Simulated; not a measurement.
# Sr2CaWO6: unfolded bands

Wanted: the spectral function A(k,E) of Sr2CaWO6 along the parent's path. Spin–orbit coupling is left out of the bands unless a step names it.

Method: DFT, LDA, plane-wave PAW, default files, scalar-relativistic.

### 1. The structure

It takes space group Fm-3m (No. 225, cubic). The conventional cell has a = 8.375 Å, b = 8.375 Å, c = 8.375 Å, α = 90.00°, β = 90.00°, γ = 90.00°. Nearest to W lie 6 O at 1.95 Å. Nearest to Sr lie 12 O at 2.96 Å. Nearest to Ca lie 6 O at 2.24 Å. Nearest to O lie 1 W at 1.95 Å and 1 Ca at 2.24 Å and 4 Sr at 2.96 Å. Farther neighbours and most contacts between anions are not listed.

### 2. Effective bands

The supercell folds the bands of 2 small cells together. Projecting each state on the small cell's wave vectors undoes that and gives the initial-state part of what angle-resolved photoemission maps, without matrix elements.

input.yaml reads:

```yaml
crystal:
  lattice:
    - [0.0, 4.187605, 4.187605]
    - [4.187605, 0.0, 4.187605]
    - [4.187605, 4.187605, 0.0]
  atoms:
    - { symbol: W, position: [0.0, 0.0, 0.0] }
    - { symbol: Sr, position: [0.25, 0.25, 0.25] }
    - { symbol: Sr, position: [0.75, 0.75, 0.75] }
    - { symbol: Ca, position: [0.5, 0.5, 0.5] }
    - { symbol: O, position: [0.232293, 0.767707, 0.767707] }
    - { symbol: O, position: [0.232293, 0.232293, 0.767707] }
    - { symbol: O, position: [0.767707, 0.232293, 0.232293] }
    - { symbol: O, position: [0.232293, 0.767707, 0.232293] }
    - { symbol: O, position: [0.767707, 0.232293, 0.767707] }
    - { symbol: O, position: [0.767707, 0.767707, 0.232293] }
kpoints:
  mp_grid: { grid: [6, 6, 6] }
  band_path:
    path:
      - [[0.0, 0.0, 0.0], [0.5, 0.0, 0.5], [0.625, 0.25, 0.625]]
      - [[0.375, 0.375, 0.75], [0.0, 0.0, 0.0], [0.5, 0.5, 0.5], [0.5, 0.25, 0.75], [0.5, 0.0, 0.5]]
    npoints: 8
scf:
  occupations: { method: fermi_dirac, width: 0.02 }
  n_extra_bands: 10
hamiltonian:
  xc: lda
  pseudopotentials: { kind: paw }
output:
  forces: true
  stress: true
  dos:
    projected: true
    de: 0.05
    e_range: [-30, 12]
    nscf_kmesh: { grid: [8, 8, 8] }
  fatbands: true
  eigenstates:
    kpoints:
      - [0.0, 0.0, 0.0]
      - [0.0625, 0.0, 0.0625]
      - [0.125, 0.0, 0.125]
      - [0.1875, 0.0, 0.1875]
      - [0.25, 0.0, 0.25]
      - [0.3125, 0.0, 0.3125]
      # [... 45 more points ...]
      - [-0.375, -0.375, 0.0]
      - [-0.4375, -0.4375, 0.0]
    e_range: [-12.0, 8.0]
    unfold: { supercell_matrix: [[0, 1, 1], [1, 0, 1], [1, 1, 0]] }
```

Started as:

```console
dft run input.yaml --threads 4 --pin off --max-ram 10240MiB --backend cpu --events-out ev --progress --plain --runs-dir out
```

Numbers of over 12 decimals in the logs are rounded to 6 here.

Output:

```text
scf.n_extra_bands = 10 over 40 filled bands (N_el = 80.0): the run solves 50 bands
Engine: dft, x86_64-unknown-linux-gnu
Pseudopotentials: kind: paw
Pseudopotential: W, paw, valence charge 14, recommended cutoff 420 eV (normal), W.paw
Pseudopotential: Sr, paw, valence charge 10, recommended cutoff 420 eV (normal), Sr.paw
Pseudopotential: Ca, paw, valence charge 10, recommended cutoff 420 eV (normal), Ca.paw
Pseudopotential: O, paw, valence charge 6, recommended cutoff 420 eV (normal), O.paw
Functional definition: SPW92
  exchange = slater_x
  correlation = pw_c
Crystal: 10 atoms, lattice volume = 146.868 Å³
Basis set: ecut = 420 eV, 2837 PW (Γ)
Bands: 50, of which v1, the nominal top of the filled ones, is band 40 counted from 1 (39 counted from 0)
Symmetry: 48 space group operations
Space group: Fm-3m (ITA 225), of the structure as read, at distance tolerance 5.3e-5 Å
k-points: 16 of 216
Non-local potential: W, projectors of the file, l = 0: 3, l = 1: 2, l = 2: 2, l = 3: 1
Non-local potential: Sr, projectors of the file, l = 0: 3, l = 1: 2, l = 2: 2
Non-local potential: Ca, projectors of the file, l = 0: 3, l = 1: 2, l = 2: 2
Non-local potential: O, projectors of the file, l = 0: 2, l = 1: 2, l = 2: 1
PAW form: soft (Blöchl's): semilocal exchange-correlation on the pseudo side does not see the compensation charge
PAW frozen core: W, regenerated for the run's functional, and the local potential with it (the file was generated under x = pbe(κ = 0.804, μ = 0.219515), c = pbe(β = 0.066725))
PAW frozen core: Sr, regenerated for the run's functional, and the local potential with it (the file was generated under x = pbe(κ = 0.804, μ = 0.219515), c = pbe(β = 0.066725))
PAW frozen core: Ca, regenerated for the run's functional, and the local potential with it (the file was generated under x = pbe(κ = 0.804, μ = 0.219515), c = pbe(β = 0.066725))
PAW frozen core: O, regenerated for the run's functional, and the local potential with it (the file was generated under x = pbe(κ = 0.804, μ = 0.219515), c = pbe(β = 0.066725))
PAW one-centre angular grid: W, 590 points (default); XC on 64 Gauss nodes
PAW one-centre angular grid: Sr, 110 points (default); XC on 64 Gauss nodes
PAW one-centre angular grid: Ca, 110 points (default); XC on 64 Gauss nodes
PAW one-centre angular grid: O, 110 points (default); XC on 64 Gauss nodes
Initial density: superposition of atomic densities (neutral atoms: chi_scale 0, normalization atom), corrected by the library's trained network
Initial wavefunctions: pseudopotential atomic-orbital guess
Functional: x = slater, c = lda
SCF iter   1: F=—  HF=-22135.727990 eV  |F-HF|=—  |Δ(HF+E_count)|=         —  Δρ=1.71e-2  dr2=4.24e-1  ethr=1.77e-3  ⟨swp⟩=9.9  Hψ=4130  notcnv=0  defer=1
preconditioner: auto → Resta (q_TF=auto, 2.466 Å⁻¹)  ε∞=4.2  [insulator: Δε(μ)=2.307 eV  Ē_g=13.869 eV  σ=0.020 eV  W_gap=1.00  n_scr=26 (ndim 8)  ℏωp=24.9 eV  f_vac=0.006  D(μ)=0.00/eV (n_scr^D=0)  ε∞_Penn≈4.2]
SCF iter   2: F=—  HF=-22135.638898 eV  |F-HF|=—  |Δ(HF+E_count)|=   8.91e-2  Δρ=4.69e-3  dr2=3.39e-2  ethr=5.30e-4  ⟨swp⟩=2.2  Hψ=1317  notcnv=0  defer=42
SCF iter   3: F=—  HF=-22135.631226 eV  |F-HF|=—  |Δ(HF+E_count)|=   7.67e-3  Δρ=1.49e-3  dr2=2.13e-3  ethr=4.24e-5  ⟨swp⟩=2.7  Hψ=1182  notcnv=0  defer=47
SCF iter   4: F=—  HF=-22135.630694 eV  |F-HF|=—  |Δ(HF+E_count)|=   5.32e-4  Δρ=1.57e-4  dr2=3.76e-5  ethr=2.67e-6  ⟨swp⟩=2.4  Hψ=1018  notcnv=0  defer=47
SCF iter   5: F=—  HF=-22135.630693 eV  |F-HF|=—  |Δ(HF+E_count)|=   1.18e-6  Δρ=3.32e-5  dr2=1.49e-6  ethr=4.70e-8  ⟨swp⟩=2.1  Hψ=1147  notcnv=0  defer=47
SCF iter   6: F=-22135.630693 eV  HF=-22135.630693 eV  |F-HF|=2.86e-8  |Δ(HF+E_count)|=   2.54e-7  Δρ=5.92e-6  dr2=6.75e-8  ethr=1.25e-10  ⟨swp⟩=12.9  Hψ=4262  notcnv=0
SCF 1 converged in 6 iterations: F = -22135.630693 eV  dr2 = 6.75e-8
  greatest PAW one-centre occupation: 1.000 electrons in one spin orbital (limit 2), on the W atom at site 0 (counted from 0), in its partial waves of l = 0
NSCF: frozen V_eff on 50 k-points
NSCF: frozen V_eff on 29 k-points
[...]
SCF converged after 6 iterations
Free energy (F): -22135.630693 eV
Harris-Foulkes:  -22135.630693 eV  (|F-HF|=2.86e-8)
Internal energy: -22135.630693 eV  (E = F + TS)
E sigma→0 (E₀):  -22135.630693 eV
Fermi energy:    9.013100 eV
--- Per-component energies (eV) ---
  E_band       = -529.719794
  E_kinetic    = 2253.591482
  E_local      = -5194.780402  (includes V_loc(G=0)·N_el)
  E_nonlocal   = 779.129601
  E_hartree    = 1711.468317
  E_xc         = -1177.610040
  E_vxc        = -1290.886443  (∫ρ·V_xc dr)
  E_paw        = -15199.620204  (= ΣΔE_a)
  E_vpaw       = -499.736518  (= ΣTr[D̂ρ^β])
  E_aug_tail   = 0.014687  (compensation charges beyond the density's cutoff)
  E_ewald      = -5309.560252
  E_core_change = 1.736118  (= ΣΔE_core)
  E_smearing   = -0.000000  (= −TS)
  E_closure    = -0.000000  (closes the sum)
  Σ components = -22135.630693   (vs F -22135.630693, Δ=0.00e0)
--- Forces (eV/Å), atoms counted from 1 ---
  atom   1  W     -0.00000000     0.00000000    -0.00000000
  atom   2  Sr     0.00000000     0.00000000    -0.00000000
  atom   3  Sr    -0.00000000     0.00000000    -0.00000000
  atom   4  Ca     0.00000000    -0.00000000    -0.00000000
  atom   5  O      0.86054311     0.00000000     0.00000000
  atom   6  O     -0.00000000    -0.00000000    -0.86054311
  atom   7  O     -0.86054311    -0.00000000     0.00000000
  atom   8  O      0.00000000    -0.86054311     0.00000000
  atom   9  O     -0.00000000     0.86054311    -0.00000000
  atom  10  O     -0.00000000    -0.00000000     0.86054311
  max |Σ_I F_I| component: 2.31e-18 eV/Å
--- Stress (GPa, compression-positive) ---
      -11.598005      -0.000000      -0.000000
       -0.000000     -11.598005       0.000000
       -0.000000       0.000000     -11.598005
  P = ⅓ Tr σ = -11.5980 GPa (-115.980 kbar)
--- Band table (eV; the first three rows and the last of 16) ---
  k-point 0: bands = [... 36 lower, 7.2960, 7.7146, 7.7146, 7.7146, 10.4560, 10.4560, 10.4560, 11.9329, ... 6 higher]
  k-point 1: bands = [... 36 lower, 7.1599, 7.5848, 7.5848, 7.6545, 10.5752, 10.6445, 10.6445, 12.3443, ... 6 higher]
  k-point 2: bands = [... 36 lower, 6.9284, 7.3118, 7.3118, 7.5082, 10.8002, 10.9502, 10.9502, 13.2039, ... 6 higher]
  k-point 15: bands = [... 36 lower, 6.7282, 6.9265, 7.0108, 7.4884, 10.6541, 11.2769, 11.5860, 14.1493, ... 6 higher]
```

Elapsed: 7.3 s, on 4 threads of Intel Xeon 6975P-C (Granite Rapids), shared host; peak memory 0.71 GiB.

Reading the cycles: dr2 is the Hartree energy of the density residual (eV), the measure of convergence; HF is the Harris–Foulkes estimate of the energy, which meets the free energy F at convergence.

Numbers from this step:

| Property | Result |
| --- | --- |
| free energy | -22135.6307 eV |
| Fermi energy | 9.013 eV |
| symmetry operations | 48 |
| pressure | -11.60 GPa |
| gap on the k-mesh | 2.588 eV |
| zero of energy | valence-band maximum |
| share of occupied states in no projected shell | 0.0139 of the occupied states in the window |
| gap on the path | 2.588 eV |
| least direct gap on the path | 2.653 eV |
| valence top on path | 0 eV |

A(k,E), total over k along the path and E. Zero: valence-band maximum.

Values in eV⁻¹, 12 rows by 16 columns, each cell a mean:
```
0.40 1.60 1.37 1.06 0.76 1.32 1.07 0.27 1.58 1.54 1.71 1.56 1.24 1.54 1.57 0.83
1.67 0.61 0.38 0.27 0.33 0.23 1.10 1.70 0.51 0.15 0.17 0.16 0.22 0.29 0.17 0.28
1.15 0.93 0.71 0.77 0.60 0.86 1.12 1.16 1.03 0.77 0.66 0.72 0.82 0.67 0.68 0.60
0.28 0.20 0.18 0.11 0.15 0.11 0.19 0.28 0.14 0.13 0.21 0.14 0.12 0.20 0.17 0.16
0.95 0.57 0.42 0.50 0.69 0.56 0.65 0.96 0.55 1.05 1.68 1.26 0.44 1.05 1.36 0.74
2.82 2.72 2.49 2.41 2.28 2.43 2.88 2.83 2.60 1.46 0.64 1.19 2.35 1.56 1.08 2.13
1.59 1.63 1.68 1.18 0.69 1.19 1.61 1.59 1.66 0.93 0.43 0.70 1.38 1.08 0.57 0.65
0.79 1.12 1.35 1.75 2.03 1.70 0.95 0.78 1.21 2.32 2.79 2.53 1.70 2.04 2.61 2.14
0.09 0.11 0.16 0.18 0.27 0.15 0.09 0.09 0.10 0.16 0.22 0.19 0.15 0.19 0.21 0.26
0.03 0.03 0.04 0.04 0.05 0.04 0.03 0.03 0.03 0.04 0.05 0.05 0.04 0.04 0.05 0.05
0.02 0.02 0.02 0.02 0.02 0.02 0.02 0.02 0.02 0.02 0.02 0.02 0.02 0.02 0.02 0.02
0.01 0.01 0.01 0.01 0.01 0.01 0.01 0.01 0.01 0.01 0.01 0.01 0.01 0.01 0.01 0.01
```
Columns: k along the path (Å⁻¹) from 0 to 5.67 (not evenly spaced); rows upwards: E (eV) from -10.4 to 6.68.

The electronic bands at the labelled points (eV, zero at the valence-band maximum; v1 is the highest filled band, c1 the lowest empty one):

```
    point     v4     v3     v2     v1    c1    c2    c3    c4
        Γ  -0.42   0.00   0.00   0.00  2.74  2.74  2.74  4.22
  halfway  -0.57  -0.42  -0.42  -0.03  2.65  3.40  3.40  5.22
        X  -1.12  -0.60  -0.60  -0.07  2.59  3.87  3.87  6.06
  halfway  -1.03  -0.75  -0.66  -0.11  2.69  3.81  3.84  6.17
        U  -0.89  -0.81  -0.79  -0.22  2.94  3.66  3.74  6.36
jump to K  -0.89  -0.81  -0.79  -0.22  2.94  3.66  3.74  6.36
  halfway  -0.67  -0.40  -0.34  -0.19  3.04  3.20  3.25  5.37
        Γ  -0.42   0.00   0.00   0.00  2.74  2.74  2.74  4.22
  halfway  -0.68  -0.26  -0.26  -0.13  2.97  3.09  3.09  5.04
        L  -0.74  -0.55  -0.55  -0.31  3.20  3.37  3.37  6.15
  halfway  -0.93  -0.76  -0.47  -0.39  3.25  3.31  3.62  6.37
        W  -0.94  -0.94  -0.43  -0.43  3.26  3.26  3.87  6.59
  halfway  -0.85  -0.85  -0.72  -0.15  2.80  3.69  3.87  6.28
        X  -1.12  -0.60  -0.60  -0.07  2.59  3.87  3.87  6.06
```

Of the projections kept (W s, W d, Sr s, Ca s, O s, O p, not projected), the largest for each band there; the rest of the weight can lie on other orbitals:

```
point        v4        v3        v2        v1        c1        c2        c3                  c4
    Γ  O p 0.97  O p 0.99  O p 0.99  O p 0.99  W d 0.54  W d 0.54  W d 0.54           Sr s 0.64
    X  O p 0.93  O p 0.97  O p 0.97  O p 0.99  W d 0.60  W d 0.59  W d 0.59           Sr s 0.47
    U  O p 0.95  O p 0.95  O p 0.96  O p 0.98  W d 0.58  W d 0.58  W d 0.57  not projected 0.55
    K  O p 0.95  O p 0.95  O p 0.96  O p 0.98  W d 0.58  W d 0.58  W d 0.57  not projected 0.55
    Γ  O p 0.97  O p 0.99  O p 0.99  O p 0.99  W d 0.54  W d 0.54  W d 0.54           Sr s 0.64
    L  O p 0.99  O p 0.96  O p 0.96  O p 0.99  W d 0.60  W d 0.55  W d 0.55           Sr s 0.41
```

Peaks of A(k,E) at the labelled points: for each region the eleven nearest the zero at most, each over 6 % of that point's highest, and the highest may be left out; weight and spread sum the levels within three half widths or 0.3 eV, so near peaks share levels. Peaks of the spectral function:

```
point  weight on  E (eV)  A (1/eV)  weight near the peak  rms spread of levels (eV)
    Γ      total   -4.08     1.731                 1.143                      0.068
    Γ      total   -2.16     4.437                 2.657                          0
    Γ      total      -1     5.041                 5.331                      0.291
    Γ      total   -0.42     4.636                 5.533                      0.316
    Γ      total    2.74     3.081                 1.875                          0
    Γ      total    4.24     1.989                 2.978                       0.27
    Γ      total     4.8     3.383                 2.978                       0.27
    X      total   -4.48     1.223                 0.847                      0.183
    X      total   -3.72     2.345                 1.661                      0.149
    X      total    -2.2     4.167                 2.549                       0.05
    X      total   -1.56     2.634                 2.544                      0.211
    X      total   -1.16     2.988                 4.225                      0.399
    X      total    -0.6      3.11                 3.043                       0.29
    X      total     2.6     1.016                 0.586                          0
    X      total    3.88      1.72                 1.034                          0
    X      total    6.16      2.92                 2.056                      0.084
    M      total    -4.5     2.666                 2.153                       0.19
    M      total    -4.1     2.209                 3.745                      0.358
    M      total   -3.72     2.815                 2.339                      0.191
    M      total   -2.16     1.068                 0.504                      0.184
    M      total   -1.34      4.05                 3.456                      0.133
    M      total    -1.2     4.047                 3.456                      0.133
    M      total   -0.08     1.734                 1.253                      0.232
    M      total     2.6     0.738                 0.414                          0
    M      total    3.88     1.594                 0.966                          0
    M      total    6.24     1.669                 0.944                      0.029
    R      total   -4.06      7.01                 4.857                       0.07
    R      total   -2.16     0.692                 0.343                          0
    R      total       0     4.644                 3.271                      0.147
    R      total    2.74     1.843                 1.125                          0
    R      total    6.02     4.697                 2.946                          0
```

Edge weights, by row:

```
state (among the solved points)  E (eV)   k1   k2   k3  weight
                    valence top       0  0.5  0.5  0.5   0.933
                    valence top       0    0    0    0   0.067
              conduction bottom   2.588    0  0.5    0   0.586
              conduction bottom   2.588  0.5    0  0.5   0.414
```

The DOS has structure finer than the step of the table below, so its rows give means over 1 eV, whole bins alone (the curve runs from -19.8 to 6.53 eV). Peaks (eV: height): total -18.2: 43.6, -15.7: 23.4, -15.4: 32.7, -2.2: 36.5; O 2p -3.9: 14.1, -2.2: 33.7, -1.7: 12.2, -0.9: 14.8; W 5d -16.0: 1.09, -4.2: 4.46, -3.9: 6.71, 3.3: 4.66; Sr 4d* -2.2: 0.662; O 2s -18.2: 6.49, -16.7: 3.77, -15.9: 8.57, -14.9: 10.3.

* holds the states left over by the projection beside any projected weight of its own, shared among the starred shells. The DOS by E, zero at the valence-band maximum; means over each step; 7 of 14 lines; values in states/eV/cell:

```
E (eV)   total    O 2p     W 5d  Sr 4d*     O 2s    Sr 5s    W 6p*
   -19       0       0        0       0        0        0        0
   -18    6.00  0.0864   0.0524       0    0.958   0.0666  0.00272
   -17    1.88  0.0314   0.0212       0     1.01   0.0576   9.6e-4
   -16    10.1  0.0897    0.532       0     4.45   0.0593   0.0275
   -15    12.0  0.0739   0.0830       0     3.99   0.0472   0.0417
   -14       0       0        0       0        0        0        0
   -13       0       0        0       0        0        0        0
   -12       0       0        0       0        0        0        0
   -11       0       0        0       0        0        0        0
   -10       0       0        0       0        0        0        0
    -9       0       0        0       0        0        0        0
    -8       0       0        0       0        0        0        0
    -7       0       0        0       0        0        0        0
    -6       0       0        0       0        0        0        0
    -5  0.0388  0.0243   0.0103  1.6e-4   5.3e-4  0.00146   8.1e-5
    -4    11.1    7.24     3.00  0.0713    0.292    0.140   0.0367
    -3    1.89    1.59   0.0541  0.0223   0.0586   0.0483   0.0218
    -2    8.21    7.53   0.0312   0.169   0.0528    0.126    0.139
    -1    11.2    10.6   0.0557   0.163   0.0306    0.104    0.110
     0    3.48    3.40  0.00360  0.0318  0.00235  0.00110   0.0172
     1       0       0        0       0        0        0        0
     2       0       0        0       0        0        0        0
     3    4.30    1.18     2.44   0.222   0.0111    0.223    0.111
     4    1.71   0.594    0.976  0.0530  0.00600   0.0297   0.0265
     5   0.805  0.0391   0.0159   0.218   0.0715    0.209    0.109
     6    6.44   0.346    0.192    2.20    0.251    0.766     1.10
```

Sums over each group's atoms; a table of it gives point samples, which can step over narrow peaks. Table of DOS of the group by E, zero at the valence-band maximum; 7 of 10 lines; values in states/eV:

```
E (eV)  O5: O 2p  W1: W 5d  O5: O 2s  Sr2: Sr 5s  Ca4: Ca 4s  W1: W 6s  Ca4: Ca 4p
   -19         0         0         0           0           0         0           0
   -18     0.131    0.0817      1.22      0.0616      2.0e-4    0.0107           0
   -17    0.0108    0.0109     0.467     0.00930      0.0364     0.116           0
   -16    0.0640     0.771      5.76      0.0273      0.0981    0.0403           0
   -15    0.0900    0.0861      7.50      0.0893      0.0527    0.0574           0
   -14         0         0         0           0           0         0           0
   -13         0         0         0           0           0         0           0
   -12         0         0         0           0           0         0           0
   -11         0         0         0           0           0         0           0
   -10         0         0         0           0           0         0           0
    -9         0         0         0           0           0         0           0
    -8         0         0         0           0           0         0           0
    -7         0         0         0           0           0         0           0
    -6         0         0         0           0           0         0           0
    -5         0         0         0           0           0         0           0
    -4      11.4      5.10     0.457       0.216       0.108    0.0850      0.0796
    -3    0.0794    4.2e-4    6.2e-4     0.00551     0.00145    2.9e-5      1.2e-4
    -2      6.57    0.0204    0.0518      0.0787     0.00346    6.5e-4      0.0380
    -1      12.3    0.0684    0.0248       0.117      0.0223   0.00313      0.0560
     0      2.18    4.1e-4    4.0e-4      1.7e-4      1.4e-6         0      6.2e-5
     1         0         0         0           0           0         0           0
     2         0         0         0           0           0         0           0
     3      1.17      2.63    0.0124       0.312     0.00266    8.8e-4     0.00115
     4     0.226     0.356    1.1e-4     0.00151      7.2e-6    3.5e-6      9.0e-6
     5    0.0328    0.0141    0.0721       0.205      0.0167    0.0111      3.0e-4
     6     0.301     0.113     0.200       0.788       0.145    0.0993     0.00202
```

(Part 1 of 3 ends here.)

[Logs are printed without paths, hosts, clocks, repeated set-up lines and the standing remarks that a program may print on its own settings, such as how far it seeks lower states.]

[Hosts, paths, dates, database ids (printed as entryN), source tags and the programs' standing remarks are cut or masked in the printed files.]

[Maps of the electrostatic potential energy from the program leave out the sawtooth potential of an applied field or a dipole correction, so their vacuum need not be flat; work functions include it.]
